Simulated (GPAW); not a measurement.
# GaP: what the settings do to the optical spectrum

Settings are changed, step by step, from a base run on GaP.

Program: GPAW 26.7.0. Level of theory: DFT, PBE, plane-wave PAW (GPAW data sets), scalar-relativistic, RPA, optical limit. Results are calculated unless marked as measured.

Report form: the programs' logs are mostly left out.

## (1) Starting point

The structure is cubic, space group F-43m (No. 216). The conventional cell has a = 5.451 Å, b = 5.451 Å, c = 5.451 Å, α = 90.00°, β = 90.00°, γ = 90.00°. Ga has 4 P at 2.36 Å nearest. P has 4 Ga at 2.36 Å nearest. Farther neighbours are not listed.

As a file:

```xyz
2
Lattice="0.0000 2.7252 2.7252 2.7252 0.0000 2.7252 2.7252 2.7252 0.0000" Properties=species:S:1:pos:R:3 pbc="T T T"
Ga    0.0000    0.0000    0.0000
P     4.0879    4.0879    4.0879
```

## (2) Bands for the response

The response needs many more empty bands than the density does.

This step: DFT, PBE, plane-wave PAW (GPAW data sets), scalar-relativistic, bands at fixed density (GPAW 26.7.0).

File nscf.py:

```python
from ase.dft.bandgap import bandgap
from gpaw import GPAW, FermiDirac

calc = GPAW('gs.gpw').fixed_density(kpts={'size': (13, 13, 13), 'gamma': True}, nbands=34, convergence={'bands': 28},
                                    occupations=FermiDirac(0.001), txt='nscf.txt')
print('gap (eV)', bandgap(calc, output=None)[0])
print('direct gap (eV)', bandgap(calc, direct=True, output=None)[0])
print('top band over the Fermi level (eV)', min(calc.get_eigenvalues(kpt=k)[27] for k in range(len(calc.get_ibz_k_points()))) - calc.get_fermi_level())
calc.write('full.gpw', mode='all')
```

Command:

```
$ OMP_NUM_THREADS=1 python nscf.py
```

It took 61 s on 1 thread of Arm Neoverse V1, shared host; peak memory 0.21 GiB.

This step gave:

- gap on the k-mesh: 1.634 eV
- direct gap on the mesh: 1.895 eV

## (3) Dielectric function, RPA

Local fields let the induced charge screen the field inside the cell, which as a rule lowers ε, most along directions where the density is uneven.

This step: DFT, PBE, plane-wave PAW (GPAW data sets), scalar-relativistic, RPA, optical limit (GPAW 26.7.0).

File df.py:

```python
from gpaw.response.df import DielectricFunction

df = DielectricFunction('full.gpw', frequencies={'type': 'nonlinear', 'domega0': 0.03, 'omega2': 8},
                        ecut=70,
                        eta=0.12,
                        nbands=28,
                        txt='df.txt')
for direction in ['x']:
    df.get_dielectric_function(xc='RPA', direction=direction, filename=f'df_{direction}.csv')
```

Command:

```
$ OMP_NUM_THREADS=1 python df.py
```

Elapsed: 7.9 s, on 1 thread; peak memory 0.27 GiB.

This step gave:

| Property | Result |
| --- | --- |
| electronic dielectric constant ε∞, mean over x, y and z (by symmetry where fewer were run) | 9.401 |
| main peak of Im epsilon, first axis | 4.462 eV |

The Im ε, E ∥ x has structure finer than the step of the table below, so its rows give means over 0.5 eV, whole bins alone (the curve runs from 0 to 14.0 eV). Peaks (eV: height): 2.86: 10.1, 4.47: 21.8, 5.08: 19.6, 6.66: 8.99.

Values under the direct gap are tails of Lorentzian lines. Im ε, E ∥ x against photon energy; means over each step:

| photon energy (eV) | Im ε, E ∥ x |
| --- | --- |
| 0.5 | 0.0629 |
| 1.0 | 0.147 |
| 1.5 | 0.338 |
| 2.0 | 0.950 |
| 2.5 | 3.13 |
| 3.0 | 8.45 |
| 3.5 | 9.95 |
| 4.0 | 13.9 |
| 4.5 | 18.1 |
| 5.0 | 17.1 |
| 5.5 | 9.84 |
| 6.0 | 7.74 |
| 6.5 | 7.57 |
| 7.0 | 4.87 |
| 7.5 | 3.55 |
| 8.0 | 2.71 |
| 8.5 | 2.45 |
| 9.0 | 2.37 |
| 9.5 | 1.86 |
| 10.0 | 1.69 |
| 10.5 | 1.44 |
| 11.0 | 1.21 |
| 11.5 | 0.993 |
| 12.0 | 0.812 |
| 12.5 | 0.740 |
| 13.0 | 0.597 |
| 13.5 | 0.545 |

## (4) Scissors of 0.25 eV

The gap is opened by hand; the transitions move up and the static response falls.

Edit df.py of step 3 so:

```diff
@@ -6,2 +6,3 @@
                         nbands=28,
+                        eshift=0.25,
                         txt='df.txt')
```

Command:

```
$ OMP_NUM_THREADS=1 python df.py
```

Elapsed: 7.8 s, on 1 thread; peak memory 0.27 GiB.

This step gave:

* electronic dielectric constant ε∞, mean over x, y and z (by symmetry where fewer were run): 8.964
* main peak of Im epsilon, first axis: 4.710 eV

The runs together. Im ε against photon energy; read off at these points:

```
photon energy (eV)  base run  scissors of 0.25 eV
             0.000         0                    0
             0.250    0.0300               0.0246
             0.500    0.0621               0.0505
             0.750    0.0988               0.0794
             1.000     0.144                0.114
             1.250     0.206                0.157
             1.500     0.309                0.217
             1.750     0.612                0.319
             2.000     0.924                0.621
             2.250      1.34                0.931
             2.500      2.96                 1.35
             2.750      6.73                 2.98
             2.859      10.1                 3.23
             3.000      7.39                 6.76
             3.250      8.92                 7.40
             3.500      10.2                 8.94
             3.750     10.00                 10.2
             4.000      14.0                 10.0
             4.250      17.9                 14.0
             4.500      21.1                 18.0
             4.700      13.6                 21.8
             4.750      13.7                 21.3
             5.000      18.5                 13.8
             5.077      19.6                 15.3
             5.250      14.1                 18.5
             5.318      12.1                 19.5
             5.500      9.27                 14.2
             5.750      8.88                 9.30
             6.000      7.60                 8.90
             6.250      5.86                 7.61
             6.500      7.81                 5.86
             6.656      8.99                 6.93
             6.750      7.83                 7.85
             7.000      4.44                 7.86
             7.250      3.50                 4.44
             7.500      3.57                 3.52
             7.750      3.48                 3.59
             8.000      2.60                 3.50
             8.250      2.40                 2.62
             8.500      2.33                 2.41
             8.750      2.57                 2.34
             9.000      2.39                 2.58
             9.250      2.19                 2.40
             9.500      1.85                 2.20
             9.750      1.60                 1.87
            10.000      1.65                 1.61
            10.250      1.88                 1.66
            10.500      1.40                 1.89
            10.750      1.06                 1.41
            11.000      1.30                 1.07
            11.250      1.11                 1.32
            11.500      1.01                 1.13
            11.750     0.879                 1.01
            12.000     0.845                0.884
            12.250     0.683                0.852
            12.500     0.765                0.685
            12.750     0.693                0.771
            13.000     0.597                0.697
            13.250     0.511                0.602
            13.500     0.565                0.515
            13.750     0.532                0.568
```

ε∞ goes from 9.40 to 8.96 and the main peak goes from 4.46 to 4.71 eV, at about the same cost with the bands' step included (this step alone took 7.8 s, against 7.9 s).

## (5) Scissors of 0.5 eV

Edit df.py of step 4 so:

```diff
@@ -6,3 +6,3 @@
                         nbands=28,
-                        eshift=0.25,
+                        eshift=0.5,
                         txt='df.txt')
```

Command:

```
$ OMP_NUM_THREADS=1 python df.py
```

Wall time 7.9 s (1 thread); peak memory 0.27 GiB.

Read-outs, printed or worked out from the files:

* electronic dielectric constant ε∞, mean over x, y and z (by symmetry where fewer were run): 8.574
* main peak of Im epsilon, first axis: 4.963 eV

The Im ε has structure finer than the step of the table below, so its rows give means over 0.5 eV, whole bins alone (the curve runs from 0 to 14.0 eV). Peaks (eV: height): base run 2.86: 10.1, 4.47: 21.8, 5.08: 19.6, 6.66: 8.99; scissors of 0.5 eV 3.34: 10.0, 4.98: 21.8, 5.61: 19.6, 7.15: 9.04.

The runs together. Im ε against photon energy; means over each step:

```
photon energy (eV)  base run  scissors of 0.5 eV
               0.5    0.0629              0.0421
               1.0     0.147              0.0930
               1.5     0.338               0.170
               2.0     0.950               0.355
               2.5      3.13               0.967
               3.0      8.45                3.15
               3.5      9.95                8.47
               4.0      13.9                9.99
               4.5      18.1                14.0
               5.0      17.1                18.1
               5.5      9.84                17.1
               6.0      7.74                9.89
               6.5      7.57                7.78
               7.0      4.87                7.61
               7.5      3.55                4.92
               8.0      2.71                3.58
               8.5      2.45                2.73
               9.0      2.37                2.47
               9.5      1.86                2.39
              10.0      1.69                1.88
              10.5      1.44                1.71
              11.0      1.21                1.45
              11.5     0.993                1.22
              12.0     0.812                1.01
              12.5     0.740               0.822
              13.0     0.597               0.749
              13.5     0.545               0.605
```

ε∞ goes from 9.40 to 8.57 and the main peak goes from 4.46 to 4.96 eV, at about the same cost with the bands' step included (this step alone took 7.9 s, against 7.9 s).

## (6) Scissors of 0.75 eV

A scissors shift moves all empty bands up rigidly, as a cheap stand-in for the quasiparticle correction.

Edit df.py of step 5 so:

```diff
@@ -6,3 +6,3 @@
                         nbands=28,
-                        eshift=0.5,
+                        eshift=0.75,
                         txt='df.txt')
```

Command:

```
$ OMP_NUM_THREADS=1 python df.py
```

Elapsed: 7.8 s, on 1 thread; peak memory 0.27 GiB.

Read-outs, printed or worked out from the files:

| Property | Result |
| --- | --- |
| electronic dielectric constant ε∞, mean over x, y and z (by symmetry where fewer were run) | 8.223 |
| main peak of Im epsilon, first axis | 5.212 eV |

The Im ε has structure finer than the step of the table below, so its rows give means over 0.5 eV, whole bins alone (the curve runs from 0 to 14.0 eV). Peaks (eV: height): base run 2.86: 10.1, 4.47: 21.8, 5.08: 19.6, 6.66: 8.99; scissors of 0.75 eV 3.59: 10.1, 5.22: 21.9, 5.82: 19.5, 7.38: 9.02.

The runs together. Table of Im ε by photon energy; means over each step:

```
photon energy (eV)  base run  scissors of 0.75 eV
               0.5    0.0629               0.0353
               1.0     0.147               0.0768
               1.5     0.338                0.135
               2.0     0.950                0.239
               2.5      3.13                0.682
               3.0      8.45                 1.69
               3.5      9.95                 6.34
               4.0      13.9                 8.84
               4.5      18.1                 11.1
               5.0      17.1                 18.1
               5.5      9.84                 16.3
               6.0      7.74                 14.6
               6.5      7.57                 8.79
               7.0      4.87                 6.67
               7.5      3.55                 7.22
               8.0      2.71                 3.74
               8.5      2.45                 3.28
               9.0      2.37                 2.50
               9.5      1.86                 2.52
              10.0      1.69                 2.16
              10.5      1.44                 1.70
              11.0      1.21                 1.75
              11.5     0.993                 1.19
              12.0     0.812                 1.19
              12.5     0.740                0.921
              13.0     0.597                0.753
              13.5     0.545                0.701
```

ε∞ goes from 9.40 to 8.22 and the main peak goes from 4.46 to 5.21 eV, at about the same cost with the bands' step included (this step alone took 7.8 s, against 7.9 s).

## (7) Scissors of 1 eV

Edit df.py of step 6 so:

```diff
@@ -6,3 +6,3 @@
                         nbands=28,
-                        eshift=0.75,
+                        eshift=1,
                         txt='df.txt')
```

Command:

```
$ OMP_NUM_THREADS=1 python df.py
```

Elapsed: 7.8 s, on 1 thread; peak memory 0.27 GiB.

Read-outs, printed or worked out from the files:

| Quantity | Value |
| --- | --- |
| electronic dielectric constant ε∞, mean over x, y and z (by symmetry where fewer were run) | 7.907 |
| main peak of Im epsilon, first axis | 5.461 eV |

The Im ε has structure finer than the step of the table below, so its rows give means over 0.25 eV, whole bins alone (the curve runs from 0 to 14.0 eV). Peaks (eV: height): base run 2.859: 10.1, 4.470: 21.8, 5.077: 19.6, 6.656: 8.99; scissors of 1 eV 3.850: 10.1, 5.466: 21.9, 6.073: 19.6, 7.670: 9.03.

The runs together. The Im ε by photon energy; means over each step:

```
photon energy (eV)  base run  scissors of 1 eV
              0.25    0.0301            0.0147
              0.50    0.0623            0.0299
              0.75    0.0991            0.0461
              1.00     0.145            0.0642
              1.25     0.208            0.0848
              1.50     0.315             0.109
              1.75     0.648             0.140
              2.00     0.948             0.181
              2.25      1.47             0.240
              2.50      2.94             0.344
              2.75      6.83             0.676
              3.00      8.11             0.974
              3.25      8.89              1.50
              3.50      10.1              2.98
              3.75      10.5              6.85
              4.00      14.0              8.17
              4.25      18.0              8.94
              4.50      19.7              10.2
              4.75      14.6              10.5
              5.00      18.4              14.0
              5.25      14.5              18.1
              5.50      9.31              19.8
              5.75      8.86              14.6
              6.00      7.77              18.5
              6.25      6.11              14.6
              6.50      7.80              9.41
              6.75      7.63              8.94
              7.00      4.54              7.83
              7.25      3.57              6.19
              7.50      3.57              7.88
              7.75      3.36              7.71
              8.00      2.63              4.64
              8.25      2.45              3.64
              8.50      2.39              3.62
              8.75      2.55              3.42
              9.00      2.38              2.67
              9.25      2.16              2.49
              9.50      1.85              2.43
              9.75      1.63              2.60
             10.00      1.67              2.42
             10.25      1.82              2.20
             10.50      1.41              1.88
             10.75      1.10              1.66
             11.00      1.27              1.70
             11.25      1.15              1.85
             11.50     0.998              1.45
             11.75     0.890              1.12
             12.00     0.832              1.29
             12.25     0.707              1.18
             12.50     0.759              1.02
             12.75     0.691             0.912
             13.00     0.596             0.850
             13.25     0.525             0.726
             13.50     0.556             0.777
             13.75     0.535             0.707
```

ε∞ goes from 9.40 to 7.91 and the main peak goes from 4.46 to 5.46 eV, at about the same cost with the bands' step included (this step alone took 7.8 s, against 7.9 s).

## (8) Scissors of 1.5 eV

Edit df.py of step 7 so:

```diff
@@ -6,3 +6,3 @@
                         nbands=28,
-                        eshift=1,
+                        eshift=1.5,
                         txt='df.txt')
```

Command:

```
$ OMP_NUM_THREADS=1 python df.py
```

The job ended after 7.8 s (1 thread; peak memory 0.27 GiB).

Numbers from this step:

| Item | Value |
| --- | --- |
| electronic dielectric constant ε∞, mean over x, y and z (by symmetry where fewer were run) | 7.356 |
| main peak of Im epsilon, first axis | 5.961 eV |

The Im ε has structure finer than the step of the table below, so its rows give means over 0.5 eV, whole bins alone (the curve runs from 0 to 14.0 eV). Peaks (eV: height): base run 2.86: 10.1, 4.47: 21.8, 5.08: 19.6, 6.66: 8.99; scissors of 1.5 eV 4.38: 9.99, 5.97: 21.9, 6.60: 19.8, 8.15: 9.11.

The runs together. Im ε against photon energy; means over each step:

```csv
photon energy (eV),base run,scissors of 1.5 eV
0.5,0.0629,0.0223
1.0,0.147,0.0472
1.5,0.338,0.0780
2.0,0.950,0.121
2.5,3.13,0.192
3.0,8.45,0.376
3.5,9.95,0.984
4.0,13.9,3.17
4.5,18.1,8.50
5.0,17.1,10.0
5.5,9.84,14.0
6.0,7.74,18.2
6.5,7.57,17.2
7.0,4.87,9.98
7.5,3.55,7.84
8.0,2.71,7.68
8.5,2.45,4.99
9.0,2.37,3.62
9.5,1.86,2.78
10.0,1.69,2.50
10.5,1.44,2.43
11.0,1.21,1.91
11.5,0.993,1.74
12.0,0.812,1.48
12.5,0.740,1.24
13.0,0.597,1.03
13.5,0.545,0.840
```

ε∞ goes from 9.40 to 7.36 and the main peak goes from 4.46 to 5.96 eV, at about the same cost with the bands' step included (this step alone took 7.8 s, against 7.9 s).

## (9) Cost and result

Times include the step that made the bands; memory is that of the last step alone.

Times are for 1 thread of Arm Neoverse V1, shared host. Results by setting:

| no. | run | electronic dielectric constant ε∞, mean over x, y and z (by symmetry where fewer were run) | main peak of Im epsilon, first axis (eV) | time | memory (GiB) |
| --- | --- | --- | --- | --- | --- |
| 1 | dielectric function, RPA | 9.401 | 4.462 | 69 s | 0.27 |
| 2 | scissors of 0.25 eV | 8.964 | 4.710 | 69 s | 0.27 |
| 3 | scissors of 0.5 eV | 8.574 | 4.963 | 69 s | 0.27 |
| 4 | scissors of 0.75 eV | 8.223 | 5.212 | 69 s | 0.27 |
| 5 | scissors of 1 eV | 7.907 | 5.461 | 69 s | 0.27 |
| 6 | scissors of 1.5 eV | 7.356 | 5.961 | 69 s | 0.27 |

## (10) Results

```
electronic dielectric constant ε∞, mean over x, y and z (by symmetry where fewer were run) (RPA) : 9.40
main peak of Im epsilon, first axis                                                              : 4.46 eV
```

In words: ε∞ moves most in “scissors of 1.5 eV” (-22 %), “scissors of 1 eV” (-16 %) and “scissors of 0.75 eV” (-13 %). On the mesh the gap is 1.63 eV and the least direct gap 1.89 eV, so on this mesh the band edges lie at different points. Across the runs of step 9 the electronic dielectric constant ε∞, mean over x, y and z (by symmetry where fewer were run) runs from 7.36 (scissors of 1.5 eV) to 9.40 (dielectric function, RPA). Excitons and phonon-assisted transitions are missing; PBE gaps are as a rule too small, which pulls the onset down and ε∞ up. The sum runs over mesh points, so small or evenly spaced maxima can still be ripples of the mesh.

[Machine, clock and banner lines and Python warnings are left out of the logs.]

[Logs are printed without paths, hosts, clocks, repeated set-up lines and the standing remarks that a program may print on its own settings, such as how far it seeks lower states.]

[Hosts, paths, dates, database ids (printed as entryN), source tags and the programs' standing remarks are cut or masked in the printed files.]
